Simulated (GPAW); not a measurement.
A computed O K-edge spectrum of one site in a crystal of Li, O and Ti, with its zero at a photon energy of about 525.1 eV (raw 533.9 eV, less 8.8 eV of added terms; LDA puts this hole about 4 eV below PBE, itself good to a few eV). Method: GPAW, LDA + U, full core hole (charged cell) in a small cell, dipole transitions, broadening that rises with energy.

Energy from the lowest empty level; intensity scaled to a mean of 1 over the first 20 eV:

| E (eV) | intensity |
| --- | --- |
| -2.0 | 0.00 |
| -1.5 | 0.00 |
| -1.0 | 0.00 |
| -0.5 | 0.01 |
| 0.0 | 0.12 |
| 0.5 | 0.60 |
| 1.0 | 1.32 |
| 1.5 | 1.33 |
| 2.0 | 0.72 |
| 2.5 | 0.80 |
| 3.0 | 0.86 |
| 3.5 | 0.90 |
| 4.0 | 1.25 |
| 4.5 | 0.63 |
| 5.0 | 0.15 |
| 5.5 | 0.20 |
| 6.0 | 0.44 |
| 6.5 | 0.79 |
| 7.0 | 1.16 |
| 7.5 | 1.46 |
| 8.0 | 1.68 |
| 8.5 | 1.80 |
| 9.0 | 1.91 |
| 9.5 | 2.07 |
| 10.0 | 2.12 |
| 10.5 | 1.97 |
| 11.0 | 1.79 |
| 11.5 | 1.72 |
| 12.0 | 1.67 |
| 12.5 | 1.55 |
| 13.0 | 1.38 |
| 13.5 | 1.19 |
| 14.0 | 1.01 |
| 14.5 | 0.84 |
| 15.0 | 0.69 |
| 15.5 | 0.57 |
| 16.0 | 0.50 |
| 16.5 | 0.47 |
| 17.0 | 0.45 |
| 17.5 | 0.42 |
| 18.0 | 0.37 |
| 18.5 | 0.32 |
| 19.0 | 0.29 |
| 19.5 | 0.27 |
| 20.0 | 0.27 |
| 20.5 | 0.28 |
| 21.0 | 0.31 |
| 21.5 | 0.35 |
| 22.0 | 0.39 |
| 22.5 | 0.44 |
| 23.0 | 0.49 |
| 23.5 | 0.54 |
| 24.0 | 0.58 |
| 24.5 | 0.61 |
| 25.0 | 0.63 |
| 25.5 | 0.65 |
| 26.0 | 0.66 |
| 26.5 | 0.69 |
| 27.0 | 0.72 |
| 27.5 | 0.77 |
| 28.0 | 0.82 |
| 28.5 | 0.87 |
| 29.0 | 0.92 |
| 29.5 | 0.95 |
| 30.0 | 0.99 |
| 30.5 | 1.02 |
| 31.0 | 1.06 |
| 31.5 | 1.11 |
| 32.0 | 1.16 |

Q: What surroundings does the absorber have?

A K edge sees empty p states; the first features are O p mixed into the empty d states of the Ti neighbours, and the broad ones above probably into the cations' higher empty bands. It is atom 4 of Li2TiO3 (Immm), with 2 Ti at 1.99 Å and 4 Li at 2.13 Å (distorted octahedral, site symmetry mmm). Its main maxima below 24 eV lie at 1.3 eV (1.45), 2.8 eV (0.92), 4.0 eV (1.25) and 9.9 eV (2.13). A near-edge spectrum doesn't fix the structure by itself; it is matched against candidates. The crystal has 2 inequivalent O sites and not all are shown here, while a measurement adds them all. The holes are only 5.0 Å apart, so the shape is probably not converged with cell size; no larger cell was run here. The mesh is coarse (0.30 Å⁻¹ between points), so small maxima may be mesh ripples. Lifetime broadening is put in by hand, and intensities beyond about 20 eV depend on it and on the partial waves; weight that the partial waves miss at high energy is lost. The structure is a computed Materials Project entry and may be a hypothetical form.

What the underlying runs cost (GPAW, LDA+U, Li2TiO3, cutoff 500 eV), all on 2 MPI ranks of Arm Neoverse V1, shared host:

| run | atoms | k-mesh | spectrum's k-mesh | empty bands | core hole | wall time |
| --- | --- | --- | --- | --- | --- | --- |
| SCF | 6 | 10×10×10 | – | – | – | 2.4 min |
| core-level spectrum | 12 | 4×4×4 | 5×5×5 | 77 | FCH | 3.5 min |

[Hosts, paths, dates, database ids (printed as entryN), source tags and the programs' standing remarks are cut or masked in the printed files.]

[Lists of maxima count a maximum above −3 eV only where it reaches 4 % of the highest in the window and stands out from its surroundings by 2 % of it (1.5 % where it reaches 55 %); shoulders and weaker maxima are passed over, and of the rest the first, up to two pre-edge ones and the few strongest are named.]
